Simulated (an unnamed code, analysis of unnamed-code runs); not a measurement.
# Migration in LiPF6 (R-3): Li_i by the interstitialcy path, charge +1, part 5 of 5

Wanted: path and barrier of a jump of Li in LiPF6 (R-3) at charge +1. The case: Li_i by the interstitialcy path, in a cell of 64 host atoms with 1 Li put in.

unnamed code; plane-wave PAW DFT, r2SCAN; nudged elastic band between two relaxed defect structures at fixed charge in a uniform background.

So far, barrier forward (eV): step 4 (nudged elastic band, charge +1, r2SCAN) 0.455; step 6 (barrier from single points, PBEsol) 0.416.

**8. Band with another choice: a cutoff far too low**

This step: plane-wave PAW DFT, r2SCAN; nudged elastic band between two relaxed defect structures at fixed charge in a uniform background.

Input file qp1.try0/input.yaml:

```yaml
crystal:
  lattice:
    - [4.84217186, 2.79562926, 8.42567687]
    - [-4.84217186, 2.79562926, 8.42567687]
    - [0.0, -5.59125843, 8.42567691]
  atoms:
    - { symbol: Li, position: [0.24659328, 0.24576263, 0.24640679] }
    - { symbol: P, position: [-0.00052471, -0.00136303, -0.00071661] }
    - { symbol: F, position: [0.33783659, 0.44218626, 0.11044898] }
    - { symbol: F, position: [0.44302677, 0.10980877, 0.33764318] }
    - { symbol: F, position: [0.11064774, 0.33700902, 0.4428234] }
    - { symbol: F, position: [0.05557739, 0.39385812, 0.16401108] }
    - { symbol: F, position: [0.39469928, 0.16336245, 0.05539286] }
    - { symbol: F, position: [0.16420399, 0.05474218, 0.39451535] }
    - { symbol: Li, position: [0.24183937, 0.23861836, 0.77566911] }
    - { symbol: P, position: [0.00198512, -0.00165348, 0.50149434] }
    - { symbol: F, position: [0.3401257, 0.43763716, 0.60641223] }
    - { symbol: F, position: [0.44419101, 0.11033206, 0.83692331] }
    - { symbol: F, position: [0.10711318, 0.33633162, 0.94796702] }
    - { symbol: F, position: [0.0611667, 0.38780007, 0.66168015] }
    - { symbol: F, position: [0.39206269, 0.16789968, 0.55338017] }
    - { symbol: F, position: [0.16387184, 0.05211861, 0.89293316] }
    - { symbol: Li, position: [0.2394705, 0.77499538, 0.24165952] }
    - { symbol: P, position: [-0.00081172, 0.5008359, 0.00178811] }
    - { symbol: F, position: [0.33716971, 0.94731827, 0.10693228] }
    - { symbol: F, position: [0.43847843, 0.6057528, 0.33993398] }
    - { symbol: F, position: [0.11118286, 0.83626472, 0.44401047] }
    - { symbol: F, position: [0.05295757, 0.89228777, 0.16367876] }
    - { symbol: F, position: [0.38863205, 0.66103661, 0.06097436] }
    - { symbol: F, position: [0.1687282, 0.55274739, 0.39187319] }
    - { symbol: Li, position: [0.24405658, 0.75188203, 0.75392016] }
    - { symbol: P, position: [-0.00081378, 0.49702284, 0.50302931] }
    - { symbol: F, position: [0.34034921, 0.94488875, 0.60764511] }
    - { symbol: F, position: [0.44118017, 0.60980605, 0.8386501] }
    - { symbol: F, position: [0.10697085, 0.83516009, 0.94570734] }
    - { symbol: F, position: [0.05714792, 0.89023884, 0.66409205] }
    - { symbol: F, position: [0.38981475, 0.65905483, 0.55925188] }
    - { symbol: F, position: [0.16176194, 0.55645045, 0.89257658] }
    - { symbol: Li, position: [0.77586106, 0.24098178, 0.23928339] }
    - { symbol: P, position: [0.50167459, 0.00113874, -0.00099523] }
    - { symbol: F, position: [0.83710698, 0.44335037, 0.11098293] }
    - { symbol: F, position: [0.94816429, 0.10626732, 0.33698956] }
    - { symbol: F, position: [0.60660166, 0.33928025, 0.4382921] }
    - { symbol: F, position: [0.55356794, 0.3912264, 0.1685477] }
    - { symbol: F, position: [0.89312347, 0.163033, 0.05276634] }
    - { symbol: F, position: [0.66187604, 0.06033047, 0.38844485] }
    - { symbol: Li, position: [0.75411317, 0.24320714, 0.75253526] }
    - { symbol: P, position: [0.50322374, -0.00164691, 0.4976619] }
    - { symbol: F, position: [0.83884625, 0.44033474, 0.61045333] }
    - { symbol: F, position: [0.94589996, 0.10613415, 0.83580557] }
    - { symbol: F, position: [0.60784335, 0.33950553, 0.94553814] }
    - { symbol: F, position: [0.55944987, 0.38897638, 0.6597024] }
    - { symbol: F, position: [0.89276939, 0.16092251, 0.55710616] }
    - { symbol: F, position: [0.66427363, 0.05630039, 0.89089274] }
    - { symbol: Li, position: [0.75272165, 0.75327441, 0.24385632] }
    - { symbol: P, position: [0.49785658, 0.50238192, -0.00100188] }
    - { symbol: F, position: [0.83599765, 0.94506153, 0.10677815] }
    - { symbol: F, position: [0.94572095, 0.60700898, 0.34015505] }
    - { symbol: F, position: [0.61064924, 0.83800826, 0.44098057] }
    - { symbol: F, position: [0.55728991, 0.89192717, 0.16157821] }
    - { symbol: F, position: [0.89107624, 0.6634344, 0.0569511] }
    - { symbol: F, position: [0.65989268, 0.55861059, 0.38961586] }
    - { symbol: Li, position: [0.75240811, 0.75157547, 0.75222973] }
    - { symbol: P, position: [0.50114945, 0.50030487, 0.50095577] }
    - { symbol: F, position: [0.84018249, 0.94207474, 0.60686031] }
    - { symbol: F, position: [0.94291815, 0.60620164, 0.83998445] }
    - { symbol: F, position: [0.60703884, 0.83933371, 0.94273669] }
    - { symbol: F, position: [0.55885455, 0.89602082, 0.65845853] }
    - { symbol: F, position: [0.89684733, 0.65781467, 0.55866847] }
    - { symbol: F, position: [0.65864986, 0.55801694, 0.89667123] }
    - { symbol: Li, position: [0.39183299, 0.39100566, 0.39164179] }
total_charge: 1
basis:
  ecutwfc: 180
  xc_grid: 2
hamiltonian:
  xc: r2scan
kpoints:
  mp_grid: { grid: [1, 1, 1], shift: [0.25, 0.25, 0.25] }
scf:
  occupations: { method: fixed }
  max_iter: 100
output:
  forces: true
neb:
  images: 5
  f_tol: 0.03
  climbing: true
  initial_path: idpp
  max_iterations: 15
  order_check: false
  final_atoms:
    - { symbol: Li, position: [0.25452831, 0.25375612, 0.25355374] }
    - { symbol: P, position: [0.00017515, -0.00075065, -0.00082841] }
    - { symbol: F, position: [0.33711961, 0.44466585, 0.10545216] }
[... 7 atom lines left out ...]
    - { symbol: F, position: [0.33728909, 0.44722886, 0.60698162] }
[... 5 atom lines left out ...]
    - { symbol: Li, position: [0.10956555, 1.1085521, 0.10846877] }
[... 2 atom lines left out ...]
    - { symbol: F, position: [0.44815645, 0.60706917, 0.33625536] }
    - { symbol: F, position: [0.11239728, 0.83864391, 0.438858] }
[... 1 atom line left out ...]
    - { symbol: F, position: [0.39011457, 0.6631522, 0.05594454] }
    - { symbol: F, position: [0.16392988, 0.55217529, 0.39310465] }
[... 12 atom lines left out ...]
    - { symbol: F, position: [0.60802074, 0.33635296, 0.44711387] }
    - { symbol: F, position: [0.55321187, 0.39314423, 0.1628839] }
[... 11 atom lines left out ...]
    - { symbol: P, position: [0.49932608, 0.50108438, -0.00157373] }
[... 7 atom lines left out ...]
    - { symbol: P, position: [0.50167442, 0.50072895, 0.50063084] }
[... 6 atom lines left out ...]
    - { symbol: Li, position: [0.26170518, 0.72441162, 0.25816815] }
```

Run with:

```
> dft run input.yaml --threads 8 --pin off --max-ram 14131MiB --backend cpu --events-out ev --progress --plain --runs-dir out
```

Numbers of over 12 decimals in the logs are rounded to 6 here.

Output:

```text
[... repeated set-up lines and file paths are left out, and long positions are rounded to six places ...]
Warning: neb: disabling space-group detection — the band's intermediate images generally break the endpoint symmetry, so the full k-mesh is solved, and no spatial operation symmetrises the density, except that a semilocal band can use its path's symmetry [...]
Warning: basis.ecutwfc = 180 eV is below the records' recommended 500 eV, and the density's cutoff is lower with it unless basis.ecutrho_ratio is high enough to keep the records' density cutoff: compare with a run at a higher cutoff
Engine: dft, aarch64-unknown-linux-gnu
Pseudopotentials: kind: paw
Pseudopotential: Li, paw, valence charge 3, recommended cutoff 500 eV (meta_gga), Li.paw
Pseudopotential: P, paw, valence charge 5, recommended cutoff 500 eV (meta_gga), P.paw
Pseudopotential: F, paw, valence charge 7, recommended cutoff 500 eV (meta_gga), F.paw
Functional definition: r2SCAN
  parameter k0 = 0.174
  parameter k1 = 0.065
  parameter a1 = 4.9479
  exchange = r2scan_x(k0 = k0, k1 = k1, a1 = a1)
  correlation = r2scan_c
parallel-image band execution: 5 concurrent image workers
NEB image 0
Crystal: 65 atoms, lattice volume = 684.346 Å³
Basis set: ecut = 180 eV, 3757 PW (Γ), exchange–correlation on 90×90×90 points (8 copies of the dense FFT grid, shifted against one another)
Bands: 266, of which v1, the nominal top of the filled ones, is band 201 counted from 1 (200 counted from 0)
Symmetry: 1 space group operations
k-points: 1
Non-local potential: Li, projectors of the file, l = 0: 3, l = 1: 2, l = 2: 1
Non-local potential: P, projectors of the file, l = 0: 2, l = 1: 2, l = 2: 2
[...]
E_aug_tail   = 2.068140  (compensation charges beyond the density's cutoff)
  E_vtau       = 504.222880  (kinetic-family band-sum trace: ∫τ·v_τ [+ j·A + Jᵃ·Aᵃ] dr)
  E_ewald      = -21117.823718
  E_core_change = -2.233530  (= ΣΔE_core)
  E_smearing   = -0.000000  (= −TS)
  E_closure    = -0.000000  (closes the sum)
  E_deformation_potential = 11.338625  (in the stress; not in F)
  Σ components = -46008.942688   (vs F -46008.942688, Δ=0.00e0)
--- Forces (eV/Å), atoms counted from 1 ---
  atom   1  Li    -0.01620768     0.04916308     0.04479107
  atom   2  P     -0.03432464     0.04645773     0.03330194
  [... 8 atoms left out ...]
  atom  11  F     -0.00047059     0.02977441    -0.00834915
  [... 5 atoms left out ...]
  atom  17  Li    -0.03103633    -0.01674610     0.05867863
  [... 2 atoms left out ...]
  atom  20  F     -0.04708554    -0.03685570    -0.01566229
  atom  21  F      0.02159935     0.11710171    -0.00795224
  [... 1 atom left out ...]
  atom  23  F     -0.00893180    -0.08881258    -0.00012475
  atom  24  F      0.09832405    -0.07047157     0.02899612
  [... 12 atoms left out ...]
  atom  37  F     -0.02565511     0.06057682    -0.02736832
  atom  38  F     -0.00241249     0.01576329     0.00494005
  [... 19 atoms left out ...]
  atom  58  P     -0.00233903    -0.04898240     0.06941404
  [... 6 atoms left out ...]
  atom  65  Li    -0.24541604    -0.10063458     0.11095486
  max |Σ_I F_I| component: 1.47e-2 eV/Å
--- Band table (eV) ---
  k-point 0: bands = ["-42.9341", "-42.8904", "-42.8554", "-42.8419", [... 258 left out ...] "18.0176", "18.1512", "18.2761", "18.3472"]
End of that report.
this run last wrote the band of iteration 15 to <dir>
Error: NEB band did not converge after 15 iterations: max|band force component| = 3.25e-1 eV/Å (threshold 3.0e-2); [...]
this run wrote the band of iteration 15 to <dir> as well, whether or not its events were kept: a new run's `neb.initial_path` can list its `images[].positions_ang`
a run's events are kept only if it was started with --events-out <file>, and are in that file
[key lines of the parts left out:]
Free energy (F): -46008.942688 eV
Fermi energy:    -0.173018 eV
```

Elapsed: 5 min, on 8 threads of Arm Neoverse V2, shared host; peak memory 1.9 GiB.

The run stopped before the relaxation met all its tests.

The program's message: “Error: NEB band did not converge after 15 iterations: max|band force component| = 3.25e-1 eV/Å (threshold 3.0e-2); [...]”

The fault put into the input: a cutoff far too low.

What was changed: a cutoff far too low.

Cause: the basis is far too small for these potentials. Fix: go back to the recommended cutoff.

**9. What came out**

| Quantity | Value |
| --- | --- |
| barrier forward | 0.45 eV |
| barrier backward | 0.45 eV |
| end less start | 0.00 eV |
| hop length | 2.67 Å |
| band iterations, as the log counts them | 14 |
| barrier from single points, PBEsol | 0.42 eV |

The top of the band lies 0.45 eV above the start and 0.45 eV above the end. With an assumed prefactor of 1e13 per second it gives one hop a second along this one path at about 180 K; whether such hops link up through the crystal wasn't checked. At the top Li17 stands 1.78 Å from its nearest F, 0.15 Å closer than at the start. The move is shared: Li17 goes 2.67 Å and Li65, whose hop length is listed, 2.67 Å. Across functionals on this path (r2SCAN 0.455 and PBEsol 0.416 eV) the forward values spread by 0.038 eV. No image-charge correction is applied; it largely cancels along a path if the charge stays localised alike. Limits: one k-point off the zone centre stands for the whole zone.

[Logs are printed without paths, hosts, clocks, repeated set-up lines and the standing remarks that a program may print on its own settings, such as how far it seeks lower states.]

[Hosts, paths, dates, database ids (printed as entryN), source tags and the programs' standing remarks are cut or masked in the printed files.]
